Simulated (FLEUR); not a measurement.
# YCr2Si2: parallel and opposed starts, part 3 of 3

A self-consistent run ends on one state, which hangs on the start. Several orders of YCr2Si2 are started in FLEUR and their energies compared.

FLEUR MaX-R8.1; PBE; all-electron FLAPW, Dirac cores, scalar-relativistic bands.

So far. Step 3 (Start 2: antiferro +-): It lies 123 meV a seeded atom under the first start, and its largest moment is 1.94 μB against 0.648 μB. Step 4 (Order 3, typed as no spin polarisation): It lies 21.0 meV a seeded atom over the first start.

## Step 5: A faulty input

A slip in the input shows what the program catches and what it lets pass.

inp.xml reads:

```
<?xml version="1.0" encoding="UTF-8" standalone="no"?>
<fleurInput fleurInputVersion="0.39">
   <comment>
      YCr2Si2
   </comment>
   <calculationSetup>
      <cutoffs Kmax="4.29" Gmax="12.9" GmaxXC="12.9" numbands="0"/>
      <scfLoop itmax="60" minDistance="0.00002" maxIterBroyd="15" imix="Anderson" alpha="0.05" precondParam="0.0" spinf="2.0" sdNocoIR="T"/>
      <coreElectrons ctail="T" frcor="F" kcrel="0" coretail_lmax="0"/>
      <xcFunctional name="pbe" relativisticCorrections="F"/>
      <magnetism jspins="2"/>
      <soc l_soc="F" theta="0.0" phi="0.0" spav="F"/>
      <expertModes spex="0" secvar="F"/>
      <geometryOptimization l_f="F" forcealpha="1.0" forcemix="BFGS" epsdisp="0.00001" epsforce="0.00001"/>
      <ldaU l_linMix="F" mixParam="0.05" spinf="1.0"/>
   </calculationSetup>
   <cell>
      <bzIntegration valenceElectrons="47.0" mode="hist" fermiSmearingEnergy="0.14699729">
         <kPointListSelection listName="default-1"/>
         <xi:include xmlns:xi="http://www.w3.org/2001/XInclude" href="kpts.xml"> </xi:include>
      </bzIntegration>
      <xi:include xmlns:xi="http://www.w3.org/2001/XInclude" href="sym.xml"> </xi:include>
      <bulkLattice scale="1.0">
         <bravaisMatrix>
            <row-1>   -3.6415646030663118     3.6415646030663118    10.1157870929332816</row-1>
            <row-2>    3.6415646030663118    -3.6415646030663118    10.1157870929332816</row-2>
            <row-3>    3.6415646030663118     3.6415646030663118   -10.1157870929332816</row-3>
         </bravaisMatrix>
      </bulkLattice>
   </cell>
   <atomSpecies>
      <species name="Yttrium (Y)" element="Y" atomicNumber="39">
         <mtSphere radius="2.8" gridPoints="925" logIncrement="0.014"/>
         <atomicCutoffs lmax="10" lnonsphr="8"/>
         <electronConfig flipSpins="F">
            <coreConfig>(1s1/2) (2s1/2) (2p1/2) (2p3/2) (3s1/2) (3p1/2) (3p3/2) (3d3/2) (3d5/2)</coreConfig>
            <valenceConfig>(4s1/2) (4p1/2) (4p3/2) (5s1/2) (4d3/2) (4d5/2)</valenceConfig>
            <stateOccupation state="(4d3/2)" spinUp="0.200000" spinDown="0.200000"/>
            <stateOccupation state="(4d5/2)" spinUp="0.300000" spinDown="0.300000"/>
         </electronConfig>
         <energyParameters s="5" p="5" d="4" f="4"/>
         <lo type="SCLO" l="0" n="4" eDeriv="0"/>
         <lo type="SCLO" l="1" n="4" eDeriv="0"/>
      </species>
      <species name="Chromium (2.500" element="Cr" atomicNumber="24">
         <mtSphere radius="2.51" gridPoints="829" logIncrement="0.015"/>
         <atomicCutoffs lmax="10" lnonsphr="8"/>
         <electronConfig flipSpins="F">
            <coreConfig>(1s1/2) (2s1/2) (2p1/2) (2p3/2)</coreConfig>
            <valenceConfig>(3s1/2) (3p1/2) (3p3/2) (4s1/2) (3d3/2) (3d5/2)</valenceConfig>
            <stateOccupation state="(4s1/2)" spinUp="0.5" spinDown="0.5"/>
            <stateOccupation state="(3d3/2)" spinUp="1.0" spinDown="1.0"/>
            <stateOccupation state="(3d5/2)" spinUp="2.75" spinDown="0.25"/>
         </electronConfig>
         <energyParameters s="4" p="4" d="3" f="4"/>
         <lo type="SCLO" l="0" n="3" eDeriv="0"/>
         <lo type="SCLO" l="1" n="3" eDeriv="0"/>
      </species>
      <species name="Silicon (Si)" element="Si" atomicNumber="14">
         <mtSphere radius="1.75" gridPoints="579" logIncrement="0.019"/>
         <atomicCutoffs lmax="6" lnonsphr="4"/>
         <electronConfig flipSpins="F">
            <coreConfig>(1s1/2) (2s1/2) (2p1/2) (2p3/2)</coreConfig>
            <valenceConfig>(3s1/2) (3p1/2) (3p3/2)</valenceConfig>
            <stateOccupation state="(3p1/2)" spinUp="0.333333" spinDown="0.333333"/>
            <stateOccupation state="(3p3/2)" spinUp="0.666667" spinDown="0.666667"/>
         </electronConfig>
         <energyParameters s="3" p="3" d="3" f="4"/>
      </species>
   </atomSpecies>
   <atomGroups>
      <atomGroup species="Yttrium (Y)">
         <relPos label="                   1">.0000000000 .0000000000 .0000000000</relPos>
         <force calculate="T" relaxXYZ="TTT"/>
      </atomGroup>
      <atomGroup species="Chromium (2.500">
         <relPos label="                   2">-1.000/4.000 1.000/4.000 1.000/2.000</relPos>
         <relPos label="                   3">1.000/4.000 -1.000/4.000 1.000/2.000</relPos>
         <force calculate="T" relaxXYZ="TTT"/>
      </atomGroup>
      <atomGroup species="Silicon (Si)">
         <relPos label="                   4">-.3843730000 -.3843730000 .0000000000</relPos>
         <relPos label="                   5">.3843730000 .3843730000 .0000000000</relPos>
         <force calculate="T" relaxXYZ="TTT"/>
      </atomGroup>
   </atomGroups>
   <output dos="F" band="F" slice="F">
      <bandDOS minEnergy="-.5*Htr" maxEnergy="0.5*Htr" sigma="0.015" storeEVData="T"/>
      <plotting iplot="0" polar="F">
         <plot TwoD="T" vec1="  1.0  0.0  0.0" vec2="  0.0  1.0  0.0" vec3="  0.0  0.0  1.0" zero="  0.0  0.0  0.0" file="plot"/>
      </plotting>
      <moessbauerParams electricFieldGradient="F" isomerShift="F" coreHyperfine="F" valenceHyperfine="F"/>
   </output>
</fleurInput>
```

crystal.txt reads:

```
YCr2Si2
&input film=F cartesian=F /
-1.92703300000  1.92703300000  5.35304400000
1.92703300000  -1.92703300000  5.35304400000
1.92703300000  1.92703300000  -5.35304400000
1.8897261246
1.0 1.0 1.0

5
39 0.00000000000  0.00000000000  0.00000000000
24 0.75000000000  0.25000000000  0.50000000000 : 2.500
24 0.25000000000  0.75000000000  0.50000000000 : 2.500
14 0.61562700000  0.61562700000  0.00000000000
14 0.38437300000  0.38437300000  0.00000000000

&kpt div1=10 div2=10 div3=10 gamma=T /
```

The run is started by

```console
$ OMP_NUM_THREADS=1 inpgen -f crystal.txt > inpgen.log  # inp.xml is then edited as shown
$ OMP_NUM_THREADS=1 mpirun -n 4 fleur_MPI > fleur.log
```

The program printed:

```text
[banner, memory and clock lines left out]
Welcome to FLEUR        (www.flapw.de)
      MaX-Release 8.1          (www.max-centre.eu)

 ========== k-point set info ==========
 Selected k-point list: default-1
 k-point list type: mesh
 0 x 0 x 0
 Number of k points: 104

 [... set-up left out ...]
 Iteration:     1   Distance:      25.40595363 me/bohr^3
 Iteration:     2   Distance:      24.03382838 me/bohr^3
 Iteration:     3   Distance:      20.25339938 me/bohr^3
 Iteration:     4   Distance:       4.12510216 me/bohr^3
 Iteration:     5   Distance:       3.40830242 me/bohr^3
 Iteration:     6   Distance:       1.94023880 me/bohr^3
 Iteration:     7   Distance:       1.97310777 me/bohr^3
 Iteration:     8   Distance:       0.53067936 me/bohr^3
 Iteration:     9   Distance:       0.49259248 me/bohr^3
 Iteration:    10   Distance:       0.19159556 me/bohr^3
 Iteration:    11   Distance:       0.07554018 me/bohr^3
 Iteration:    12   Distance:       0.03049890 me/bohr^3
 Iteration:    13   Distance:       0.02432013 me/bohr^3
 Iteration:    14   Distance:       0.01081318 me/bohr^3
 Iteration:    15   Distance:       0.00752001 me/bohr^3
 Iteration:    16   Distance:       0.00724460 me/bohr^3

--- out.xml (last complete iteration) ---
<iteration numberForCurrentRun="   15" overallNumber="   15">
         [... left out ...]
         <bandgap value="0.0000089969" units="eV"/>
         <sumValenceSingleParticleEnergies value="-19.9867201494" units="Htr"/>
         <FermiEnergy value="0.3780775415" units="Htr"/>
         [... left out ...]
         <magneticMomentsInMTSpheres units="muBohr">
            <globalMagMoment atomType="1" vec="0.00000   0.00000  -0.00003"/>
            <globalMagMoment atomType="2" vec="0.00000   0.00000   0.00015"/>
            <globalMagMoment atomType="3" vec="0.00000   0.00000  -0.00002"/>
         </magneticMomentsInMTSpheres>
         [... left out ...]
         <totalEnergy value="    -6066.2859272384" units="Htr">
            <sumOfEigenvalues value="    -3522.1542372749">
               <coreElectrons value="-3502.1675171256"/>
               <valenceElectrons value="-19.9867201494"/>
            </sumOfEigenvalues>
         [... left out ...]
            <freeEnergy value="-6070.4411311500"/>
            <extrapolationTo0K value="-6068.3635291942"/>
         </totalEnergy>
         <densityConvergence units="me/bohr^3">
            <chargeDensity spin="1" distance="0.0051462771"/>
            <chargeDensity spin="2" distance="0.0030001648"/>
            <overallChargeDensity distance="0.0037973427"/>
            <spinDensity distance="0.0075200068"/>
         </densityConvergence>
      </iteration>
```

Elapsed: 4 min, on 4 MPI ranks of Arm Neoverse V1, shared host; peak memory 0.43 GiB.

The run was cut off at its time limit.

The fault in the input: a smearing of electronvolts.

After 16 cycles the density distance stands at 0.0072 me/bohr³, still falling.

So wide a smearing fills both spins alike and melts the moments; a tenth of an eV or less is usual.

## Step 6: Energies of the orders

Free energies are divided by the number of seeded atoms.

Orders:

```tsv
start	final state	typed order kept	energy over the lowest (meV a seeded atom)	largest sphere moment (μB)	net moment (μB a primitive cell)	mesh matched	CPU time (s)
ferro ++	ferromagnetic	yes	122.7	0.6483	1.226	yes	2056
antiferro +-	antiferromagnetic	yes	0	1.944	0	yes	3269
no spin polarisation	non-magnetic	-	143.7	0	0	yes	619.4
```

## Step 7: Outcome

| Item | Value |
| --- | --- |
| lowest state found | antiferromagnetic (typed antiferro +-) |
| largest site spin moment | 1.94 μB |
| next finished state | ferromagnetic, 123 meV a seeded atom higher |
| energy gained by spin polarisation | 144 meV a seeded atom |

**Reading.** The lowest state found is antiferromagnetic, reached from the start antiferro +-, with moments up to 1.94 μB. The next finished state costs 123 meV a seeded atom. This is the lowest of 3 finished starts, no proof of the ground state.

[Logs and program files are shortened in this print: banners, set-up blocks, solver, clock and traceback lines can be left out without a mark of their own.]

[Logs are printed without paths, hosts, clocks, repeated set-up lines and the standing remarks that a program may print on its own settings, such as how far it seeks lower states.]

[Hosts, paths, dates, database ids (printed as entryN), source tags and the programs' standing remarks are cut or masked in the printed files.]

[Where a cell is said to come from a database of computed structures, the database is the Materials Project.]
